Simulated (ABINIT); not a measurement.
# A GW chain in ABINIT: Ag3SI (Pm-3m)

Wanted: ground state, empty states, screening and self-energy for Ag3SI (Pm-3m).

Calculated with ABINIT 10.8.3; PBEsol and many-body steps on it, plane waves.

Most raw output is cut from this account.

## 1. Starting point

Symmetry: Pm-3m, No. 221, cubic system. Conventional cell: a = 4.890 Å, b = 4.890 Å, c = 4.890 Å, α = 90.00°, β = 90.00°, γ = 90.00°. Ag has 2 S at 2.45 Å and 4 I at 3.46 Å and 8 Ag at 3.46 Å nearest. Nearest to S lie 6 Ag at 2.45 Å. Nearest to I lie 12 Ag at 3.46 Å. Farther neighbours and most contacts between anions are not listed.

The cell and positions come from the Crystallography Open Database and are kept as given unless a step says otherwise. Spin-orbit coupling is left out unless a step names it.

## 2. Ground state

This step: ABINIT 10.8.3; DFT, PBEsol, plane waves, norm-conserving pseudopotentials.

The ground-state density comes first.

The input, run.abi:

```
acell 3*1.0 Angstrom
rprim 
  4.890000000000 0.000000000000 0.000000000000
  0.000000000000 4.890000000000 0.000000000000
  0.000000000000 0.000000000000 4.890000000000
ntypat 3
znucl 47 16 53
natom 5
typat 1 1 1 2 3
xred 
  0.500000000000 0.500000000000 0.000000000000
  0.000000000000 0.500000000000 0.500000000000
  0.500000000000 0.000000000000 0.500000000000
  0.500000000000 0.500000000000 0.500000000000
  0.000000000000 0.000000000000 0.000000000000
pp_dirpath "pseudos"
pseudos "Ag.upf, S.upf, I.upf"
ecut 37
ngkpt 4 4 4
nshiftk 1
shiftk 0 0 0
kptopt 1
chksymbreak 0
nband 41
occopt 1
tolvrs 1e-10
nstep 60
prtwf 0
optforces 0
optstress 0
indata_prefix "in"
outdata_prefix "out"
tmpdata_prefix "tmp"
```

Launch:

```console
OMP_NUM_THREADS=1 mpirun -n 4 abinit run.abi > log
```

The job ended after 2.1 min (4 MPI ranks of Intel Xeon Platinum 8175M at 2.50GHz (Skylake/Cascade Lake), shared host; peak memory 0.47 GiB; 8.4 min of CPU time).

Numbers from this step:

| Property | Result |
| --- | --- |
| total energy | -13297.0789 eV |
| gap | 0.6743 eV |
| k of the valence top | 0.5, 0.5, 0 |
| k of the conduction bottom | 0, 0, 0 |
| least direct gap | 0.9045 eV |

The gap is indirect, with the least direct gap 0.23 eV higher.

## 3. Bands along the symmetry lines

The cheap functional maps the bands first; the places of the edges decide which points the dearer methods must see.

The input, run.abi:

```
acell 3*1.0 Angstrom
rprim 
  4.890000000000 0.000000000000 0.000000000000
  0.000000000000 4.890000000000 0.000000000000
  0.000000000000 0.000000000000 4.890000000000
ntypat 3
znucl 47 16 53
natom 5
typat 1 1 1 2 3
xred 
  0.500000000000 0.500000000000 0.000000000000
  0.000000000000 0.500000000000 0.500000000000
  0.500000000000 0.000000000000 0.500000000000
  0.500000000000 0.500000000000 0.500000000000
  0.000000000000 0.000000000000 0.000000000000
pp_dirpath "pseudos"
pseudos "Ag.upf, S.upf, I.upf"
ecut 37
iscf -2
irdden 1
kptopt 0
nkpt 50
kpt 
  0.00000000 0.00000000 0.00000000
  0.00000000 0.06250000 0.00000000
  0.00000000 0.12500000 0.00000000
  0.00000000 0.18750000 0.00000000
  0.00000000 0.25000000 0.00000000
  0.00000000 0.31250000 0.00000000
  0.00000000 0.37500000 0.00000000
  0.00000000 0.43750000 0.00000000
  0.00000000 0.50000000 0.00000000
  0.06250000 0.50000000 0.00000000
  0.12500000 0.50000000 0.00000000
  0.18750000 0.50000000 0.00000000
  0.25000000 0.50000000 0.00000000
  0.31250000 0.50000000 0.00000000
  0.37500000 0.50000000 0.00000000
  0.43750000 0.50000000 0.00000000
  0.50000000 0.50000000 0.00000000
  0.43750000 0.43750000 0.00000000
  0.37500000 0.37500000 0.00000000
  0.31250000 0.31250000 0.00000000
  0.25000000 0.25000000 0.00000000
  0.18750000 0.18750000 0.00000000
  0.12500000 0.12500000 0.00000000
  0.06250000 0.06250000 0.00000000
  0.00000000 0.00000000 0.00000000
  0.06250000 0.06250000 0.06250000
  0.12500000 0.12500000 0.12500000
  0.18750000 0.18750000 0.18750000
  0.25000000 0.25000000 0.25000000
  0.31250000 0.31250000 0.31250000
  0.37500000 0.37500000 0.37500000
  0.43750000 0.43750000 0.43750000
  0.50000000 0.50000000 0.50000000
  0.43750000 0.50000000 0.43750000
  0.37500000 0.50000000 0.37500000
  0.31250000 0.50000000 0.31250000
  0.25000000 0.50000000 0.25000000
  0.18750000 0.50000000 0.18750000
  0.12500000 0.50000000 0.12500000
  0.06250000 0.50000000 0.06250000
  0.00000000 0.50000000 0.00000000
  0.50000000 0.50000000 0.50000000
  0.50000000 0.50000000 0.43750000
  0.50000000 0.50000000 0.37500000
  0.50000000 0.50000000 0.31250000
  0.50000000 0.50000000 0.25000000
  0.50000000 0.50000000 0.18750000
  0.50000000 0.50000000 0.12500000
  0.50000000 0.50000000 0.06250000
  0.50000000 0.50000000 0.00000000
istwfk *1
nband 42
nbdbuf 2
tolwfr 1e-08
nstep 40
prtwf 0
prtvol 0
indata_prefix "in"
outdata_prefix "out"
tmpdata_prefix "tmp"
```

Elapsed: 3.9 min, on 4 MPI ranks; peak memory 0.61 GiB; 16 min of CPU time.

This step gave:

| Item | Value |
| --- | --- |
| gap | 0.6743 eV |
| k of the valence top | 0.5, 0.5, 0 |
| k of the conduction bottom | 0, 0, 0 |
| least direct gap | 0.9045 eV |

The gap is 0.674 eV, as in the run before at this level.

Electronic bands along the path, in eV, zero at the top of the highest filled band:

```
    point  band 32  band 33  band 34  band 35  band 36  band 37  band 38  band 39
        Γ    -2.85    -1.69    -1.69    -1.69     0.67     1.96     1.96     7.60
  halfway    -2.51    -1.73    -1.43    -1.43     2.00     2.17     3.04     5.53
        X    -2.11    -1.74    -1.24    -1.24     2.54     3.25     4.29     4.40
  halfway    -1.77    -1.00    -0.71    -0.57     1.76     3.11     4.00     4.96
        M    -1.46    -0.75     0.00     0.00     0.90     1.86     4.52     4.52
  halfway    -2.12    -1.21    -1.17    -0.77     2.03     2.89     3.59     4.77
        Γ    -2.85    -1.69    -1.69    -1.69     0.67     1.96     1.96     7.60
  halfway    -2.34    -0.93    -0.93    -0.40     3.11     3.44     3.44     3.89
        R    -2.92    -1.07    -1.07    -1.07     4.89     4.89     4.89     5.29
  halfway    -1.92    -1.33    -0.44    -0.26     2.68     3.28     3.48     4.54
        X    -2.11    -1.74    -1.24    -1.24     2.54     3.25     4.29     4.40
jump to R    -2.92    -1.07    -1.07    -1.07     4.89     4.89     4.89     5.29
  halfway    -1.91    -1.23    -0.53    -0.53     2.63     3.47     4.49     4.49
        M    -1.46    -0.75     0.00     0.00     0.90     1.86     4.52     4.52
```

## 4. Empty states on the mesh, 2×2×2 mesh, 246 bands

The sums over transitions need many empty states on a uniform mesh; this step solves for them.

The input, run.abi:

```
acell 3*1.0 Angstrom
rprim 
  4.890000000000 0.000000000000 0.000000000000
  0.000000000000 4.890000000000 0.000000000000
  0.000000000000 0.000000000000 4.890000000000
ntypat 3
znucl 47 16 53
natom 5
typat 1 1 1 2 3
xred 
  0.500000000000 0.500000000000 0.000000000000
  0.000000000000 0.500000000000 0.500000000000
  0.500000000000 0.000000000000 0.500000000000
  0.500000000000 0.500000000000 0.500000000000
  0.000000000000 0.000000000000 0.000000000000
pp_dirpath "pseudos"
pseudos "Ag.upf, S.upf, I.upf"
ecut 37
ngkpt 2 2 2
nshiftk 1
shiftk 0 0 0
kptopt 1
chksymbreak 0
iscf -2
irdden 1
istwfk *1
nband 246
nbdbuf 22
tolwfr 1e-09
nstep 60
prtvol 0
indata_prefix "in"
outdata_prefix "out"
tmpdata_prefix "tmp"
```

Wall time 3.5 min (4 MPI ranks); peak memory 0.58 GiB; 14 min of CPU time.

This step gave:

| Property | Result |
| --- | --- |
| gap | 0.6743 eV |
| k of the valence top | 0.5, 0.5, 0 |
| k of the conduction bottom | 0, 0, 0 |
| least direct gap | 0.9045 eV |
| k points computed | 4 |
| lowest point of the top converged band, above the valence top | 72.2383 eV |

On this mesh the gap is 0.674 eV.

## 5. Screening, 2×2×2 mesh, 224 bands, screening to 176.9 eV

The RPA dielectric matrix is built and inverted for each q.

This step: RPA screening on PBEsol, plane waves, norm-conserving pseudopotentials.

run.abi: that of step 4 with these lines changed.

```diff
@@ -23,10 +23,11 @@
 chksymbreak 0
-iscf -2
-irdden 1
 istwfk *1
-nband 246
-nbdbuf 22
-tolwfr 1e-09
-nstep 60
-prtvol 0
+occopt 1
+irdwfk 1
+optdriver 3
+nband 224
+ecuteps 6.5
+inclvkb 2
+awtr 1
+symchi 1
 indata_prefix "in"
```

Run time: 2.8 min. Hardware: 4 MPI ranks; peak memory 1.7 GiB.

Numbers from this step:

- ε∞ with local fields, on this mesh, along the program's q direction: 22.51
- the same without local fields: 24.13
- plasma frequency: 28.73 eV
- plane waves in the screening matrix: 619

Local fields lower ε∞ by 7 %. On a Γ-centred mesh this coarse the value itself is usually too large, while a short band sum pulls it down.

## 6. Self-energy, 2×2×2 mesh, 224 bands, screening to 176.9 eV

The self-energy is evaluated for the states that the input lists, and the levels follow from it, in one-shot runs by the linearised quasiparticle equation.

This step: G0W0 on PBEsol, plane waves, norm-conserving pseudopotentials.

run.abi: that of step 5 with these lines changed.

```diff
@@ -26,8 +26,17 @@
 irdwfk 1
-optdriver 3
+optdriver 4
 nband 224
+gwcalctyp 0
+ecutsigx 37
+symsigma 1
+nkptgw 2
+kptgw 
+  0.5000000000 0.5000000000 0.0000000000
+  0.0000000000 0.0000000000 0.0000000000
+bdgw 
+  34 37
+  33 38
 ecuteps 6.5
-inclvkb 2
-awtr 1
-symchi 1
+irdscr 1
+ppmodel 1
 indata_prefix "in"
```

Wall time 91 s (4 MPI ranks); peak memory 1.7 GiB.

This step gave:

```yaml
g0w0_gap_on_the_points_computed: 1.373 eV
starting_gap_on_the_mesh: 0.6743 eV
k_of_the_valence_top: 0.5, 0.5, 0
k_of_the_conduction_bottom: 0, 0, 0
z_at_the_valence_top: 0.792
z_at_the_conduction_bottom: 0.802
least_direct_g0w0_gap_on_the_computed_points: 1.551 eV
```

The gap on the mesh goes from 0.67 eV to 1.37 eV, a correction of +0.70 eV.

Limits: finite bands, cutoff and mesh; d shell near the gap, gap tends to lie low; no spin-orbit coupling; coarse k mesh. v1 is the top filled band, c1 the lowest empty one. Levels before and after the correction, in eV, zero at the valence-band top of each column:

|  | conduction bottom | valence top |
| --- | --- | --- |
| Kohn-Sham | 0.67 | 0.00 |
| G0W0 | 1.37 | 0.00 |

```csv
,level,energy (eV)
Kohn-Sham,(0.5 0.5 0) v2-v1,0.000
Kohn-Sham,(0.5 0.5 0) c1,0.905
Kohn-Sham,(0.5 0.5 0) c2,1.860
Kohn-Sham,Γ v3-v1,-1.690
Kohn-Sham,Γ c1,0.674
Kohn-Sham,Γ c2-c3,1.958
G0W0,(0.5 0.5 0) v2-v1,0.000
G0W0,(0.5 0.5 0) c1,1.551
G0W0,(0.5 0.5 0) c2,2.274
G0W0,Γ v3-v1,-1.959
G0W0,Γ c1,1.373
G0W0,Γ c2-c3,2.657
```

## 7. Where the time went

Times are wall times on 4 MPI ranks of Intel Xeon Platinum 8175M at 2.50GHz (Skylake/Cascade Lake), shared host, good to a factor of about two.

```
                          step     time  share  memory (GiB)
                  ground state  2.1 min   15 %          0.47
bands along the symmetry lines  3.9 min   28 %          0.61
      empty states on the mesh  3.5 min   25 %          0.58
                     screening  2.8 min   20 %           1.7
                   self-energy     91 s   11 %           1.7
```

## 8. Results

- PBEsol gap: 0.67 eV, indirect
- G0W0 gap on the mesh: 1.37 eV
- GW settings: 2×2×2 mesh, 224 bands, screening to 176.9 eV, Godby-Needs plasmon pole
- known limits: not at the basis limit; d shell near the gap, gap tends to lie low; no spin-orbit coupling; coarse k mesh

In words: G0W0 moves the gap on the mesh from 0.67 eV to 1.37 eV (+0.70 eV), with Z of 0.79 and 0.80 at the edges. Local fields lower the RPA ε∞ on this mesh from 24.13 to 22.51; a Γ-centred mesh this coarse tends to raise both, most where the direct gap is narrow, while a short band sum lowers them. Only 2 of the mesh's irreducible points were corrected, so a valley elsewhere could overtake. Bands and cutoff are finite, so the gap is not at the basis limit. The miss can reach some tenths of an eV and take either sign; the mesh is an error of its own. In the G0W0 run levels were corrected at 2 k points alone, so a gap called «on the mesh» is the least over those, and an edge elsewhere would be missed. The 2×2×2 mesh is coarse for this cell, which bears on the long-range parts of exchange and screening. A d shell, filled or nearly so, lies near the gap. One-shot GW converges very slowly in bands there, not always from below, and on a semilocal start the gap tends to come out low; starts rich in exact exchange can overshoot instead. The many-body steps are scalar-relativistic: spin-orbit coupling is not in them.

[Paths, hosts, dates, memory and timing lines, banners, echoed tables and standing remarks are left out of the program output.]

[Logs are printed without paths, hosts, clocks, repeated set-up lines and the standing remarks that a program may print on its own settings, such as how far it seeks lower states.]

[Runs of the session that timed out or met a known fault of the program may be left out.]

[Hosts, paths, dates, database ids (printed as entryN), source tags and the programs' standing remarks are cut or masked in the printed files.]

[G0W0 gaps are taken among the corrected bands and points alone; a level outside them can change the order at an edge.]

[Where the unnamed code stands beside ABINIT at settings called matched, ABINIT's density can come from a denser mesh and the files from another edition; pairs whose starting gaps differed by over 0.03 eV were left out, so agreement reads better than it is.]
